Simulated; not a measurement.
# BP (F-43m): Ca_B, q = +1

One charge state (+1) of a substitutional impurity in BP (F-43m), run in a cell of 54 host atoms with 1 B taken out and 1 Ca put in.

Calculated with an electronic-structure code; plane-wave PAW DFT, r2SCAN; relaxation and single points of a defect supercell at fixed charge in a uniform background.

**1. The starting structure**

The cell holds 54 atoms: 26 B, 27 P and 1 Ca. Cell: a = 9.623 Å, b = 9.623 Å, c = 9.623 Å, α = 60.0°, β = 60.0°, γ = 60.0°. It derives from BP (space group F-43m). Nearest the centre at fractional (0.667, 0.333, 0.667): Ca47 at 0.00 Å, P22 at 1.96 Å, P40 at 1.96 Å, P24 at 1.96 Å, P28 at 1.96 Å, B41 at 3.21 Å, B35 at 3.21 Å, B29 at 3.21 Å. The cell carries charge +1.

Known beforehand: the electronic dielectric constant, 9.31, and the static one, 9.42, computed on the host (DFPT, PBEsol, on the r2SCAN cell), and a cell off the functional's own equilibrium shifts the ionic part.

The cell's shortest repeat is 9.6 Å.

**2. Relaxation, r2SCAN**

Random displacements of about 0.05 Å break the site symmetry at the start, so that the relaxation can reach a distorted minimum if there is one. Forces are taken on a 2×2×2 shifted mesh. The cell holds 1 electron fewer than the neutral one, with a uniform background that keeps it neutral on the whole.

Input file qp1.relax/input.yaml:

```yaml
crystal:
  lattice:
    - [0.0, 6.80455623, 6.80455623]
    - [6.80455623, 0.0, 6.80455623]
    - [6.80455623, 6.80455623, 0.0]
  atoms:
    - { symbol: B, position: [0.0, 0.0, 0.0] }
    - { symbol: P, position: [0.25, 0.25, 0.25] }
    - { symbol: B, position: [0.0, 0.0, 0.33333333] }
    - { symbol: P, position: [0.25, 0.25, 0.58333333] }
    - { symbol: B, position: [0.0, 0.0, 0.66666667] }
    - { symbol: P, position: [0.25, 0.25, 0.91666667] }
    - { symbol: B, position: [0.0, 0.33333333, 0.0] }
    - { symbol: P, position: [0.25, 0.58333333, 0.25] }
    - { symbol: B, position: [0.0, 0.33333333, 0.33333333] }
    - { symbol: P, position: [0.25, 0.58333333, 0.58333333] }
    - { symbol: B, position: [0.0, 0.33333333, 0.66666667] }
    - { symbol: P, position: [0.25, 0.58333333, 0.91666667] }
    - { symbol: B, position: [0.0, 0.66666667, 0.0] }
    - { symbol: P, position: [0.25, 0.91666667, 0.25] }
    - { symbol: B, position: [0.0, 0.66666667, 0.33333333] }
    - { symbol: P, position: [0.25, 0.91666667, 0.58333333] }
    - { symbol: B, position: [0.0, 0.66666667, 0.66666667] }
    - { symbol: P, position: [0.25, 0.91666667, 0.91666667] }
    - { symbol: B, position: [0.33333333, 0.0, 0.0] }
    - { symbol: P, position: [0.58333333, 0.25, 0.25] }
    - { symbol: B, position: [0.33333333, 0.0, 0.33333333] }
    - { symbol: P, position: [0.58333333, 0.25, 0.58333333] }
    - { symbol: B, position: [0.33333333, 0.0, 0.66666667] }
    - { symbol: P, position: [0.58333333, 0.25, 0.91666667] }
    - { symbol: B, position: [0.33333333, 0.33333333, 0.0] }
    - { symbol: P, position: [0.58333333, 0.58333333, 0.25] }
    - { symbol: B, position: [0.33333333, 0.33333333, 0.33333333] }
    - { symbol: P, position: [0.58333333, 0.58333333, 0.58333333] }
    - { symbol: B, position: [0.33333333, 0.33333333, 0.66666667] }
    - { symbol: P, position: [0.58333333, 0.58333333, 0.91666667] }
    - { symbol: B, position: [0.33333333, 0.66666667, 0.0] }
    - { symbol: P, position: [0.58333333, 0.91666667, 0.25] }
    - { symbol: B, position: [0.33333333, 0.66666667, 0.33333333] }
    - { symbol: P, position: [0.58333333, 0.91666667, 0.58333333] }
    - { symbol: B, position: [0.33333333, 0.66666667, 0.66666667] }
    - { symbol: P, position: [0.58333333, 0.91666667, 0.91666667] }
    - { symbol: B, position: [0.66666667, 0.0, 0.0] }
    - { symbol: P, position: [0.91666667, 0.25, 0.25] }
    - { symbol: B, position: [0.66666667, 0.0, 0.33333333] }
    - { symbol: P, position: [0.91666667, 0.25, 0.58333333] }
    - { symbol: B, position: [0.66666667, 0.0, 0.66666667] }
    - { symbol: P, position: [0.91666667, 0.25, 0.91666667] }
    - { symbol: B, position: [0.66666667, 0.33333333, 0.0] }
    - { symbol: P, position: [0.91666667, 0.58333333, 0.25] }
    - { symbol: B, position: [0.66666667, 0.33333333, 0.33333333] }
    - { symbol: P, position: [0.91666667, 0.58333333, 0.58333333] }
    - { symbol: Ca, position: [0.66666667, 0.33333333, 0.66666667] }
    - { symbol: P, position: [0.91666667, 0.58333333, 0.91666667] }
    - { symbol: B, position: [0.66666667, 0.66666667, 0.0] }
    - { symbol: P, position: [0.91666667, 0.91666667, 0.25] }
    - { symbol: B, position: [0.66666667, 0.66666667, 0.33333333] }
    - { symbol: P, position: [0.91666667, 0.91666667, 0.58333333] }
    - { symbol: B, position: [0.66666667, 0.66666667, 0.66666667] }
    - { symbol: P, position: [0.91666667, 0.91666667, 0.91666667] }
  host:
    repeats: [3, 3, 3]
    atoms:
      - { symbol: B, position: [0.0, 0.0, 0.0] }
      - { symbol: P, position: [0.75, 0.75, 0.75] }
total_charge: 1
basis:
  ecutwfc: 500
  xc_grid: 2
hamiltonian:
  xc: r2scan
  pseudopotentials: { kind: paw, paw: { folder: soft_1 } }
kpoints:
  mp_grid: { grid: [2, 2, 2], shift: [0.5, 0.5, 0.5] }
scf:
  occupations: { method: fixed }
  max_iter: 100
output:
  forces: true
  charged_corrections:
    epsilon: 9.31
    static_epsilon: 9.42
    defect_position: [0.666667, 0.333333, 0.666667]
relax:
  f_tol: 0.02
  max_steps: 80
  random_displacement: { amplitude: 0.05, seed: 8349 }
checkpoint:
  write: "../qp1.relax.run"
  compress: false
  write_wavefunctions: true
  write_every: 100000
```

On the command line:

```sh
dft run input.yaml --threads 4 --pin off --max-ram 7536MiB --backend cpu --events-out ev --progress --plain --runs-dir out
```

Numbers of over 12 decimals in the logs are rounded to 6 here.

What it wrote:

```text
[... repeated set-up lines and file paths are left out, and long positions are rounded to six places ...]
Engine: dft, aarch64-unknown-linux-gnu
Pseudopotentials: kind: paw
Pseudopotential: B, paw, valence charge 3, recommended cutoff 500 eV (meta_gga), soft_1/B.paw
Pseudopotential: P, paw, valence charge 5, recommended cutoff 500 eV (meta_gga), soft_1/P.paw
Pseudopotential: Ca, paw, valence charge 10, recommended cutoff 500 eV (meta_gga), soft_1/Ca.paw
Functional definition: r2SCAN
  parameter k0 = 0.174
  parameter k1 = 0.065
  parameter a1 = 4.9479
  exchange = r2scan_x(k0 = k0, k1 = k1, a1 = a1)
  correlation = r2scan_c
Crystal: 54 atoms, lattice volume = 630.129 Å³
Basis set: ecut = 500 eV, 16049 PW (Γ), exchange–correlation on 144×144×144 points (8 copies of the dense FFT grid, shifted against one another)
Bands: 165, of which v1, the nominal top of the filled ones, is band 111 counted from 1 (110 counted from 0)
Symmetry: 1 space group operations
k-points: 4 of 8 (time reversal used)
Non-local potential: B, projectors of the file, l = 0: 2, l = 1: 2, l = 2: 1
Non-local potential: P, projectors of the file, l = 0: 2, l = 1: 2, l = 2: 1
Non-local potential: Ca, projectors of the file, l = 0: 3, l = 1: 2, l = 2: 2
PAW form: soft (Blöchl's): semilocal exchange-correlation on the pseudo side does not see the compensation charge
PAW frozen core: B, regenerated for the run's functional (the file was generated under x = pbe(κ = 0.804, μ = 0.219515), c = pbe(β = 0.066725))
PAW frozen core: P, regenerated for the run's functional (the file was generated under x = pbe(κ = 0.804, μ = 0.219515), c = pbe(β = 0.066725))
PAW frozen core: Ca, regenerated for the run's functional (the file was generated under x = pbe(κ = 0.804, μ = 0.219515), c = pbe(β = 0.066725))
PAW one-centre angular grid: B, 302 points (default); XC on 223 of its mesh's 2233 points in the sphere
PAW one-centre angular grid: P, 302 points (default); XC on 160 Gauss nodes
PAW one-centre angular grid: Ca, 302 points (default); XC on 160 Gauss nodes
Initial density: superposition of atomic densities (chi_scale 0.1, normalization cell, long waves kept (reshape's long-wave potential 0.14 eV rms))
Initial wavefunctions: pseudopotential atomic-orbital guess
Functional: x = r2scan, c = r2scan; τ floored in thin density (d = 2e-4 eV/Å³)
SCF iter   1: F=—  HF=-26433.768387 eV  |F-HF|=—  |Δ(HF+E_count)|=         —  Δρ=1.13e-1  dr2=2.39e2  dr2_τ=9.46e0  ethr=3.10e-3  ⟨swp⟩=6.2  Hψ=2872  notcnv=0  defer=204
preconditioner: auto → Resta (q_TF=auto, 2.293 Å⁻¹)  ε∞=4.6  [insulator: Δε(μ)=0.046 eV  Ē_g=11.372 eV  n_scr=136 (ndim 8)  ℏωp=21.6 eV  f_vac=0.000  ε∞_Penn≈4.6]
SCF iter   2: F=—  HF=-26414.305413 eV  |F-HF|=—  |Δ(HF+E_count)|=    1.95e1  Δρ=6.06e-2  dr2=4.83e1  dr2_τ=6.23e0  ethr=3.10e-3  ⟨swp⟩=7.0  Hψ=1604  notcnv=0  defer=206
SCF iter   3: F=—  HF=-26407.328024 eV  |F-HF|=—  |Δ(HF+E_count)|=    6.98e0  Δρ=3.40e-2  dr2=8.65e0  dr2_τ=1.51e-1  ethr=3.10e-3  ⟨swp⟩=5.2  Hψ=1754  notcnv=0  defer=207
SCF iter   4: F=—  HF=-26407.417293 eV  |F-HF|=—  |Δ(HF+E_count)|=   8.93e-2  Δρ=1.89e-2  dr2=6.93e0  dr2_τ=2.90e-1  ethr=3.10e-3  ⟨swp⟩=3.8  Hψ=1184  notcnv=0  defer=208
SCF iter   5: F=—  HF=-26406.359798 eV  |F-HF|=—  |Δ(HF+E_count)|=    1.06e0  Δρ=8.18e-3  dr2=1.15e0  dr2_τ=2.59e-2  ethr=3.10e-3  ⟨swp⟩=3.0  Hψ=725  notcnv=0  defer=207
SCF iter   6: F=—  HF=-26406.269404 eV  |F-HF|=—  |Δ(HF+E_count)|=   9.04e-2  Δρ=7.07e-3  dr2=5.09e-1  dr2_τ=1.35e-2  ethr=5.19e-4  ⟨swp⟩=4.2  Hψ=949  notcnv=0  defer=208
SCF iter   7: F=—  HF=-26406.209273 eV  |F-HF|=—  |Δ(HF+E_count)|=   6.01e-2  Δρ=3.00e-3  dr2=6.94e-2  dr2_τ=1.33e-3  ethr=2.29e-4  ⟨swp⟩=2.5  Hψ=710  notcnv=0  defer=208
SCF iter   8: F=—  HF=-26406.215596 eV  |F-HF|=—  |Δ(HF+E_count)|=   6.32e-3  Δρ=3.98e-3  dr2=1.38e-1  dr2_τ=3.65e-3  ethr=3.13e-5  ⟨swp⟩=4.0  Hψ=934  notcnv=0  defer=208
SCF iter   9: F=—  HF=-26406.206475 eV  |F-HF|=—  |Δ(HF+E_count)|=   9.12e-3  Δρ=1.10e-3  dr2=1.37e-2  dr2_τ=3.91e-4  ethr=3.13e-5  ⟨swp⟩=3.0  Hψ=487  notcnv=0  defer=208
SCF iter  10: F=—  HF=-26406.205907 eV  |F-HF|=—  |Δ(HF+E_count)|=   5.68e-4  Δρ=7.13e-4  dr2=5.50e-3  dr2_τ=1.35e-4  ethr=6.18e-6  ⟨swp⟩=2.8  Hψ=491  notcnv=0  defer=208
SCF iter  11: F=—  HF=-26406.206516 eV  |F-HF|=—  |Δ(HF+E_count)|=   6.09e-4  Δρ=1.85e-3  dr2=3.34e-2  dr2_τ=7.41e-4  ethr=2.48e-6  ⟨swp⟩=2.0  Hψ=685  notcnv=0  defer=208  recentre
SCF iter  12: F=—  HF=-26406.205694 eV  |F-HF|=—  |Δ(HF+E_count)|=   8.22e-4  Δρ=1.05e-3  dr2=1.08e-2  dr2_τ=1.98e-4  ethr=2.48e-6  ⟨swp⟩=2.2  Hψ=485  notcnv=0  defer=208
SCF iter  13: F=—  HF=-26406.205560 eV  |F-HF|=—  |Δ(HF+E_count)|=   1.34e-4  Δρ=6.29e-4  dr2=3.77e-3  dr2_τ=6.86e-5  ethr=2.48e-6  ⟨swp⟩=1.0  Hψ=465  notcnv=0  defer=208
SCF iter  14: F=—  HF=-26406.205572 eV  |F-HF|=—  |Δ(HF+E_count)|=   1.21e-5  Δρ=6.44e-4  dr2=3.95e-3  dr2_τ=8.16e-5  ethr=1.70e-6  ⟨swp⟩=1.2  Hψ=466  notcnv=0  defer=208
SCF iter  15: F=—  HF=-26406.205491 eV  |F-HF|=—  |Δ(HF+E_count)|=   8.12e-5  Δρ=1.39e-4  dr2=1.26e-4  dr2_τ=9.65e-6  ethr=1.70e-6  ⟨swp⟩=1.0  Hψ=465  notcnv=0  defer=208
SCF iter  16: F=—  HF=-26406.205495 eV  |F-HF|=—  |Δ(HF+E_count)|=   3.84e-6  Δρ=9.17e-5  dr2=8.15e-5  dr2_τ=1.16e-6  ethr=5.68e-8  ⟨swp⟩=2.0  Hψ=909  notcnv=0  defer=208
SCF iter  17: F=-26406.205491 eV  HF=-26406.205494 eV  |F-HF|=2.40e-6  |Δ(HF+E_count)|=   1.30e-6  Δρ=2.58e-5  dr2=4.65e-6  dr2_τ=8.56e-8  ethr=4.50e-9  ⟨swp⟩=4.0  Hψ=1821  notcnv=0
SCF 1 converged in 17 iterations: F = -26406.205491 eV  dr2 = 4.65e-6
  greatest PAW one-centre occupation: 0.996 electrons in one spin orbital (limit 2), on the Ca atom at site 46 (counted from 0), in its partial waves of l = 0
relax step   1: F+E_penalty+E_count = -26406.20549126 eV  Δ(F+E_penalty+E_count) = +0.000e0 eV  max|allowed force component| = 8.860e0 eV/Å  Δτ_max = 0.0000 Å  (17 SCF iters, dr2 threshold 1.00e-5 eV, accepted)
[... the SCF cycles and remarks between the steps are left out from here to the last step ...]
relax step   2: F+E_penalty+E_count = -26414.08691053 eV  Δ(F+E_penalty+E_count) = -7.881e0 eV  max|allowed force component| = 4.759e0 eV/Å  Δτ_max = 0.1949 Å  (9 SCF iters, dr2 threshold 1.00e-4 eV, accepted)
relax step   3: F+E_penalty+E_count = -26417.91549287 eV  Δ(F+E_penalty+E_count) = -3.829e0 eV  max|allowed force component| = 1.734e0 eV/Å  Δτ_max = 0.1949 Å  (7 SCF iters, dr2 threshold 1.00e-4 eV, accepted)
relax step   4: F+E_penalty+E_count = -26418.95219556 eV  Δ(F+E_penalty+E_count) = -1.037e0 eV  max|allowed force component| = 6.922e-1 eV/Å  Δτ_max = 0.1959 Å  (6 SCF iters, dr2 threshold 1.00e-4 eV, accepted)
[...]
relax step  12: F+E_penalty+E_count = -26419.43799520 eV  Δ(F+E_penalty+E_count) = -1.889e-2 eV  max|allowed force component| = 2.040e-1 eV/Å  Δτ_max = 0.1468 Å  (6 SCF iters, dr2 threshold 2.10e-5 eV, accepted)
relax step  13: F+E_penalty+E_count = -26419.46790392 eV  Δ(F+E_penalty+E_count) = -2.991e-2 eV  max|allowed force component| = 1.227e-1 eV/Å  Δτ_max = 0.1094 Å  (5 SCF iters, dr2 threshold 4.16e-5 eV, accepted)
relax step  14: F+E_penalty+E_count = -26419.47187384 eV  Δ(F+E_penalty+E_count) = -3.970e-3 eV  max|allowed force component| = 1.313e-1 eV/Å  Δτ_max = 0.0412 Å  (5 SCF iters, dr2 threshold 5.44e-6 eV, accepted)
relax step  15: F+E_penalty+E_count = -26419.47813200 eV  Δ(F+E_penalty+E_count) = -6.258e-3 eV  max|allowed force component| = 1.350e-1 eV/Å  Δτ_max = 0.0537 Å  (5 SCF iters, dr2 threshold 6.23e-6 eV, accepted)
relax step  16: F+E_penalty+E_count = -26419.48130624 eV  Δ(F+E_penalty+E_count) = -3.174e-3 eV  max|allowed force component| = 1.773e-1 eV/Å  Δτ_max = 0.0533 Å  (5 SCF iters, dr2 threshold 1.82e-5 eV, accepted)
relax step  17: F+E_penalty+E_count = -26419.48229516 eV  Δ(F+E_penalty+E_count) = -9.889e-4 eV  max|allowed force component| = 1.436e-1 eV/Å  Δτ_max = 0.0442 Å  (4 SCF iters, dr2 threshold 3.14e-5 eV, accepted)
relax step  18: F+E_penalty+E_count = -26419.48543917 eV  Δ(F+E_penalty+E_count) = -3.144e-3 eV  max|allowed force component| = 6.845e-2 eV/Å  Δτ_max = 0.0299 Å  (4 SCF iters, dr2 threshold 1.35e-5 eV, accepted)
relax step  19: F+E_penalty+E_count = -26419.48654666 eV  Δ(F+E_penalty+E_count) = -1.107e-3 eV  max|allowed force component| = 2.955e-2 eV/Å  Δτ_max = 0.0272 Å  (5 SCF iters, dr2 threshold 1.06e-6 eV, accepted)
SCF iter   1: F=—  HF=-26419.486619 eV  |F-HF|=—  |Δ(HF+E_count)|=         —  Δρ=3.16e-4  dr2=8.46e-4  dr2_τ=1.24e-3  ethr=5.17e-6  ⟨swp⟩=6.0  Hψ=1334  notcnv=0  defer=208
SCF iter   2: F=—  HF=-26419.487013 eV  |F-HF|=—  |Δ(HF+E_count)|=   3.94e-4  Δρ=1.69e-4  dr2=1.44e-4  dr2_τ=4.06e-6  ethr=3.81e-7  ⟨swp⟩=2.0  Hψ=1136  notcnv=0  defer=208
SCF iter   3: F=—  HF=-26419.486994 eV  |F-HF|=—  |Δ(HF+E_count)|=   1.96e-5  Δρ=4.10e-5  dr2=7.85e-6  dr2_τ=3.77e-7  ethr=6.47e-8  ⟨swp⟩=2.0  Hψ=905  notcnv=0  defer=208
SCF iter   4: F=—  HF=-26419.486782 eV  |F-HF|=—  |Δ(HF+E_count)|=   2.12e-4  Δρ=8.87e-6  dr2=4.11e-7  dr2_τ=3.05e-8  ethr=3.53e-9  ⟨swp⟩=2.0  Hψ=905  notcnv=0  defer=208
SCF iter   5: F=-26419.486782 eV  HF=-26419.486782 eV  |F-HF|=5.47e-9  |Δ(HF+E_count)|=   1.41e-7  Δρ=2.12e-6  dr2=3.66e-8  dr2_τ=1.81e-9  ethr=4.50e-11  ⟨swp⟩=5.0  Hψ=2124  notcnv=0
SCF 20 converged in 5 iterations: F = -26419.486782 eV  dr2 = 3.66e-8
relax step  20: F+E_penalty+E_count = -26419.48678202 eV  Δ(F+E_penalty+E_count) = -2.354e-4 eV  max|allowed force component| = 1.356e-2 eV/Å  Δτ_max = 0.0066 Å  (5 SCF iters, accepted)
NSCF: frozen V_eff on 4 k-points
the band table was solved once a step of the walk had ended and its energy, with any forces and stress, was formed, with the checks that follow a solve (3934 applications of the Hamiltonian). They found nothing against the state; [...]
iter 1 solved again at ethr=1.65e-11 eV; its pass at ethr=3.10e-3 eV (dr2=3.67e-8 eV) is discarded
SCF iter   1: F=—  HF=-26419.486782 eV  |F-HF|=—  |Δ(HF+E_count)|=         —  Δρ=2.12e-6  dr2=3.66e-8  dr2_τ=1.81e-9  ethr=1.65e-11  ⟨swp⟩=1.0  Hψ=1836  notcnv=0
SCF iter   2: F=-26419.486782 eV  HF=-26419.486782 eV  |F-HF|=4.20e-9  |Δ(HF+E_count)|=   4.01e-9  Δρ=1.26e-6  dr2=8.34e-9  dr2_τ=3.51e-10  ethr=1.65e-11  ⟨swp⟩=4.0  Hψ=1646  notcnv=0
SCF 21 converged in 2 iterations: F = -26419.486782 eV  dr2 = 8.34e-9
NSCF: frozen V_eff on 4 k-points
the band table was solved once a step of the walk had ended and its energy, with any forces and stress, was formed, with the checks that follow a solve (2513 applications of the Hamiltonian). They found nothing against the state; [...]
SCF converged after 2 iterations
Free energy (F): -26419.486782 eV
Harris-Foulkes:  -26419.486782 eV  (|F-HF|=4.20e-9)
Internal energy: -26419.486782 eV  (E = F + TS)
E sigma→0 (E₀):  -26419.486782 eV
Fermi energy:    9.940910 eV
--- Per-component energies (eV) ---
  E_band       = 435.208118
  E_kinetic    = 3476.619782
  E_local      = -2335.935630  (includes V_loc(G=0)·N_el)
  E_nonlocal   = 1134.295450
  E_hartree    = 721.239275
  E_xc         = -2834.742533
  E_vxc        = -3079.848629  (∫ρ·V_xc dr)
  E_paw        = -18224.620379  (= ΣΔE_a)
  E_vpaw       = -344.508044  (= ΣTr[D̂ρ^β])
  E_aug_tail   = 0.000003  (compensation charges beyond the density's cutoff)
  E_vtau       = 142.106665  (kinetic-family band-sum trace: ∫τ·v_τ [+ j·A + Jᵃ·Aᵃ] dr)
  E_ewald      = -8353.189846
  E_core_change = -3.152904  (= ΣΔE_core)
  E_smearing   = -0.000000  (= −TS)
  E_closure    = -0.000000  (closes the sum)
  E_deformation_potential = 16.719529  (in the stress; not in F)
  Σ components = -26419.486782   (vs F -26419.486782, Δ=0.00e0)
--- Forces (eV/Å), atoms counted from 1 ---
  atom   1  B      0.00339815    -0.00227031     0.00176718
  atom   2  P      0.00699430     0.00114674    -0.00234934
  [... 19 atoms left out ...]
  atom  22  P     -0.01253336    -0.01106514     0.00030807
  [... 1 atom left out ...]
  atom  24  P     -0.00285246    -0.00508846    -0.00392666
  atom  25  B     -0.01017521    -0.00143247    -0.00170544
  [... 2 atoms left out ...]
  atom  28  P      0.00015558    -0.00102675    -0.00075964
  atom  29  B     -0.00264186    -0.01344541    -0.00219478
  [... 5 atoms left out ...]
  atom  35  B      0.00053586    -0.00457043     0.00235360
  [... 4 atoms left out ...]
  atom  40  P     -0.00330006    -0.00139969    -0.00079211
  atom  41  B     -0.01357493    -0.00446410    -0.00440936
  [... 3 atoms left out ...]
  atom  45  B     -0.00630187    -0.00742008    -0.00206332
  [... 1 atom left out ...]
  atom  47  Ca    -0.00339926    -0.00160767     0.00556699
  [... 7 atoms left out ...]
  max |Σ_I F_I| component: 2.10e-3 eV/Å
--- Charged-cell corrections in eV (Makov–Payne, q = +1.000 e, ε = 9.420) ---
  F (periodic)     = -26419.486782  (uncorrected; the corrections below are reported, never added to it)
  E_corr1          = +0.257494  (monopole, q²α_M/2εL)
  F Makov-Payne    = -26419.229288  (F + E_corr1; no measured alignment; for a localised charge, not one spread in a band: unchecked)
  no potential alignment in this run, which stands beside a crystal: run the host's input off dft write-host-input, and read the two finished runs by dft place-levels (neither reads a slab, a wire or a sheet, whose cell leaves a vacuum)
--- Band table (eV) ---
  k-point 0: bands = ["-31.6029", "-12.2834", "-11.9222", "-11.9181", [... 157 left out ...] "15.6286", "16.1195", "16.2522", "16.2674"]
  k-point 1: bands = ["-31.6029", "-12.2834", "-11.9222", "-11.9181", [... 157 left out ...] "15.7786", "15.8431", "15.9200", "15.9812"]
  [... further k-points left out ...]
--- Relaxed structure (20 steps of the walk, 19 accepted, 0 SCFs on fresh bases) ---
  F+E_penalty+E_count = -26419.48678202 eV   max|allowed force component| = 1.356e-2 eV/Å
  atoms:
    - { symbol: B, position: [0.001749, 0.001726, 0.000501] }
    - { symbol: P, position: [0.244423, 0.250846, 0.254352] }
    [... 19 atoms left out ...]
    - { symbol: P, position: [0.558812, 0.225426, 0.525102] }
    [... 1 atom left out ...]
    - { symbol: P, position: [0.565979, 0.232552, 1.006645] }
    - { symbol: B, position: [0.332731, 0.336739, 0.006588] }
    [... 2 atoms left out ...]
    - { symbol: P, position: [0.581841, 0.592464, 0.579434] }
    - { symbol: B, position: [0.329392, 0.336788, 0.658445] }
    [... 5 atoms left out ...]
    - { symbol: B, position: [0.335265, 0.669574, 0.664691] }
    [... 4 atoms left out ...]
    - { symbol: P, position: [0.925451, 0.248362, 0.579704] }
    - { symbol: B, position: [0.670236, -0.003899, 0.658451] }
    [... 3 atoms left out ...]
    - { symbol: B, position: [0.681839, 0.348481, 0.310116] }
    [... 1 atom left out ...]
    - { symbol: Ca, position: [0.608208, 0.275742, 0.718302] }
    [... 7 atoms left out ...]
```

Run time: 8.6 min. Hardware: 4 threads of Arm Neoverse V1, shared host; peak memory 3 GiB; 33 min of CPU time.

Relaxation path:

```csv
step,energy less that of the first step (eV),largest force component (eV/Å)
1,0.0000,8.8601
2,-7.8814,4.7589
3,-11.7100,1.7337
4,-12.7467,0.6922
5,-13.0176,0.3385
6,-13.1588,0.2494
7,-13.1664,0.3871
8,-13.1847,0.0850
9,-13.1719,0.2518
10,-13.1985,0.0882
11,-13.2136,0.1448
12,-13.2325,0.2040
13,-13.2624,0.1227
14,-13.2664,0.1313
15,-13.2726,0.1350
16,-13.2758,0.1773
17,-13.2768,0.1436
18,-13.2799,0.0685
19,-13.2811,0.0295
20,-13.2813,0.0136
```

Relaxation step 9 was tried and not accepted.

The atoms that moved most (Å, from the sites as typed, ahead of the random displacement, the mean shift of all atoms taken out):

```csv
atom,dx,dy,dz,length
P22,-0.567,-0.566,-0.332,0.867
Ca47,-0.044,-0.050,-0.788,0.791
P24,0.490,0.491,-0.235,0.733
P20,0.110,0.110,-0.171,0.231
B45,-0.058,-0.058,0.208,0.224
B43,0.002,0.001,0.199,0.199
B49,0.013,-0.009,0.094,0.095
B7,-0.009,0.013,0.094,0.095
```

The largest force component ends at 0.0136 eV/Å, within the tolerance of 0.02 eV/Å. The energy fell by 13.28 eV, counted from the randomly displaced start.

Neighbours of Ca47 at the end:

```csv
atom,distance (Å)
P24,2.434
P22,2.435
P28,2.575
P40,2.578
B29,2.740
B41,2.744
B25,2.790
B37,2.794
```

Among the atoms that came to bonding distance: P22–P20 2.26 Å (from 3.21).

(Continued in part 2 of 2.)

[Logs are printed without paths, hosts, clocks, repeated set-up lines and the standing remarks that a program may print on its own settings, such as how far it seeks lower states.]

[Hosts, paths, dates, database ids (printed as entryN), source tags and the programs' standing remarks are cut or masked in the printed files.]

[A defect's name tells the site on which it was built; relaxed atoms can leave that site.]

[For some hosts the program warned that the k-mesh of the response run may be too coarse for force constants and the static dielectric constant; such warnings are not shown here.]
